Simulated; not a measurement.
## Magnetic state of BaMn2P2 from several starts

A self-consistent run ends on one state, which hangs on the start. Several orders of BaMn2P2 are therefore started and their energies compared.

Method: PBE; plane-wave spin-polarised DFT, collinear, PAW, self-consistent single point; PAW set soft_1.

Experimental background.

“Short- and long-range magnetic order in LaMnAsO” (2015, arxiv:1512.07085) quotes from earlier work for BaMn2P2 (literature sample): moment (ordered moment per Mn at low temperature) 4.2 ± 0.1 μB [literature value in a comparison table; exact low temperature not stated].

Report form: the programs' logs are mostly left out.

## 1. Starting point

Symmetry: I4/mmm, No. 139, tetragonal system. Conventional cell: a = 4.037 Å, b = 4.037 Å, c = 13.061 Å, α = 90.00°, β = 90.00°, γ = 90.00°. Nearest to Ba lie 8 P at 3.41 Å. Nearest to Mn lie 4 P at 2.46 Å. Nearest to P lie 4 Mn at 2.46 Å and 4 Ba at 3.41 Å. Farther neighbours are not listed.

## 2. Start 1: ferro ++

The density is converged from the given moments; the state reached depends on that start.

All moments start parallel, the simplest order.

Input file input.yaml:

```yaml
crystal:
  lattice:
    - [-2.0185, 2.0185, 6.5305]
    - [2.0185, -2.0185, 6.5305]
    - [2.0185, 2.0185, -6.5305]
  atoms:
    - { symbol: Ba, position: [0.0, 0.0, 0.0] }
    - { symbol: Mn, position: [0.75, 0.25, 0.5], spin: 3.5 }
    - { symbol: Mn, position: [0.25, 0.75, 0.5], spin: 3.5 }
    - { symbol: P, position: [0.357, 0.357, 0.0] }
    - { symbol: P, position: [0.643, 0.643, 0.0] }
magnetization:
  spin_polarized: true
kpoints:
  mp_grid: { grid: [12, 12, 12] }
hamiltonian:
  xc: pbe
  pseudopotentials: { kind: paw, paw: { folder: soft_1 } }
scf:
  occupations: { method: fermi_dirac, width: 0.05 }
  lower_state_search: "off"
checkpoint:
  write: ground.run
  compress: false
  write_wavefunctions: false
  write_every: 100000
```

The run is started by

```console
dft run input.yaml --threads 4 --pin off --max-ram 8192MiB --backend cpu --events-out ev --progress --plain --runs-dir out
```

Run time: 42 s. Hardware: 4 threads of Arm Neoverse V1, shared host; peak memory 0.98 GiB.

Site moment by atom:

```csv
atom,site moment (μB)
Ba1,-0.01
Mn2,2.19
Mn3,2.19
P4,-0.11
P5,-0.11
```

The run ends ferromagnetic, with moments up to 2.19 μB.

## 3. Order 2, typed as antiferro q=(0,1/2,0) +−+−

Wavevectors q are in fractions of the reciprocal vectors of the first cell as typed.

Now an order with opposed moments, at the same cutoff and smearing.

The cell is doubled to 10 atoms to hold this order.

input.yaml, the sections that differ from step 2:

```yaml
crystal:
  lattice:
    - [-2.0185, 2.0185, 6.5305]
    - [4.037, -4.037, 13.061]
    - [2.0185, 2.0185, -6.5305]
  atoms:
    - { symbol: Ba, position: [0.0, 0.0, 0.0] }
    - { symbol: Ba, position: [0.0, 0.5, 0.0] }
    - { symbol: Mn, position: [0.75, 0.125, 0.5], spin: 3.5 }
    - { symbol: Mn, position: [0.75, 0.625, 0.5], spin: -3.5 }
    - { symbol: Mn, position: [0.25, 0.375, 0.5], spin: 3.5 }
    - { symbol: Mn, position: [0.25, 0.875, 0.5], spin: -3.5 }
    - { symbol: P, position: [0.357, 0.1785, 0.0] }
    - { symbol: P, position: [0.357, 0.6785, 0.0] }
    - { symbol: P, position: [0.643, 0.3215, 0.0] }
    - { symbol: P, position: [0.643, 0.8215, 0.0] }
kpoints:
  mp_grid: { grid: [12, 6, 12] }
# magnetization, hamiltonian, scf, checkpoint: as in step 2
```

It took 77 s on 4 threads; peak memory 3.5 GiB.

Site moment by atom:

```
atom  site moment (μB)
 Ba1              0.00
 Ba2              0.00
 Mn3              3.11
 Mn4             -3.11
 Mn5              3.11
 Mn6             -3.11
  P7             -0.03
  P8              0.03
  P9             -0.03
 P10              0.03
```

The run ends antiferromagnetic, with moments up to 3.11 μB, 68.2 meV an atom below the first run in free energy.

## 4. Order 3, typed as antiferro q=(0,0,1/2) +−+−

This order needs a doubled cell of 10 atoms.

This run holds the same structure in another cell (b 14.254 → 7.127 Å, c 7.127 → 14.254 Å).

input.yaml, the sections that differ from step 3:

```yaml
crystal:
  lattice:
    - [-2.0185, 2.0185, 6.5305]
    - [2.0185, -2.0185, 6.5305]
    - [4.037, 4.037, -13.061]
  atoms:
    - { symbol: Ba, position: [0.0, 0.0, 0.0] }
    - { symbol: Ba, position: [0.0, 0.0, 0.5] }
    - { symbol: Mn, position: [0.75, 0.25, 0.25], spin: 3.5 }
    - { symbol: Mn, position: [0.75, 0.25, 0.75], spin: -3.5 }
    - { symbol: Mn, position: [0.25, 0.75, 0.25], spin: 3.5 }
    - { symbol: Mn, position: [0.25, 0.75, 0.75], spin: -3.5 }
    - { symbol: P, position: [0.357, 0.357, 0.0] }
    - { symbol: P, position: [0.357, 0.357, 0.5] }
    - { symbol: P, position: [0.643, 0.643, 0.0] }
    - { symbol: P, position: [0.643, 0.643, 0.5] }
kpoints:
  mp_grid: { grid: [12, 12, 6] }
# magnetization, hamiltonian, scf, checkpoint: as in step 3
```

Run time: 47 s. Hardware: 4 threads; peak memory 2.5 GiB.

Site moment by atom:

```csv
atom,site moment (μB)
Ba1,0.00
Ba2,0.00
Mn3,3.28
Mn4,-3.28
Mn5,3.28
Mn6,-3.28
P7,0.00
P8,0.00
P9,0.00
P10,0.00
```

The run ends antiferromagnetic, with moments up to 3.28 μB, 82.5 meV an atom below the first run in free energy.

## 5. Order 4, typed as antiferro +−

input.yaml, the sections that differ from step 4:

```yaml
crystal:
  lattice:
    - [-2.0185, 2.0185, 6.5305]
    - [2.0185, -2.0185, 6.5305]
    - [2.0185, 2.0185, -6.5305]
  atoms:
    - { symbol: Ba, position: [0.0, 0.0, 0.0] }
    - { symbol: Mn, position: [0.75, 0.25, 0.5], spin: 3.5 }
    - { symbol: Mn, position: [0.25, 0.75, 0.5], spin: -3.5 }
    - { symbol: P, position: [0.357, 0.357, 0.0] }
    - { symbol: P, position: [0.643, 0.643, 0.0] }
kpoints:
  mp_grid: { grid: [12, 12, 12] }
# magnetization, hamiltonian, scf, checkpoint: as in step 4
```

It took 58 s on 4 threads; peak memory 1.1 GiB.

The run ends antiferromagnetic, with moments up to 3.29 μB, 144 meV an atom below the first run in free energy.

## 6. The states side by side

Lowest of the starts tried; no proof of the ground state. Ranking, by row:

| typed order | final state | order kept | energy over the lowest (meV an atom) | energy (meV a magnetic atom) | largest moment (μB) | net moment (μB a cell) | atoms |
| --- | --- | --- | --- | --- | --- | --- | --- |
| antiferro +- | antiferromagnetic | yes | 0 | 0 | 3.294 | 0 | 5 |
| antiferro q=(0,0,1/2) +-+- | antiferromagnetic | yes | 61.32 | 153.3 | 3.283 | 0 | 10 |
| antiferro q=(0,1/2,0) +-+- | antiferromagnetic | yes | 75.59 | 189 | 3.109 | 0 | 10 |
| ferro ++ | ferromagnetic | yes | 143.8 | 359.5 | 2.188 | 4.374 | 5 |

## 7. Summary of results

| Item | Value |
| --- | --- |
| lowest state found | antiferromagnetic (typed antiferro +−) |
| largest site moment in that state | 3.29 μB |
| net moment a cell in that state | 0 μB |
| next state | antiferromagnetic, 153 meV a magnetic atom higher |

Of the runs that finished, the antiferromagnetic state from the start «antiferro +−» lies lowest, with moments up to 3.29 μB, 153 meV a magnetic atom below the next, another antiferromagnetic state. The moment on Mn2 and its copies runs from 2.19 to 3.29 μB over the orders, so it hangs on the order, and a model of rigid spins is rough.

**Limits.** Only free energies at a smearing of 0.05 eV are compared; with states at the Fermi level the differences shift at zero width. Only 4 distinct collinear end states were compared; further patterns, canted and longer-period orders are not in the ranking. Computed site moments are spin alone, inside a sphere; measured ones hold the orbital part as well. The cell is a database entry; whether it is the phase that this substance takes at low temperature was not checked, so the results belong to this structure alone. The program's own search for lower states was off in the run that this rests on.

Comparison with the measured values:

```
        quantity  measured             PBE
moment (Mn) (μB)       4.2  3.29 (-21.6 %)
```

Measured values from arxiv:1512.07085 (2015).

Verdict: The moment is off by -21.6 %. No cell relaxation is part of this session.

[Logs and program files are shortened in this print: banners, set-up blocks, solver, clock and traceback lines can be left out without a mark of their own.]

[Logs are printed without paths, hosts, clocks, repeated set-up lines and the standing remarks that a program may print on its own settings, such as how far it seeks lower states.]

[Hosts, paths, dates, database ids (printed as entryN), source tags and the programs' standing remarks are cut or masked in the printed files.]

[Where a cell is said to come from a database of computed structures, the database is the Materials Project.]
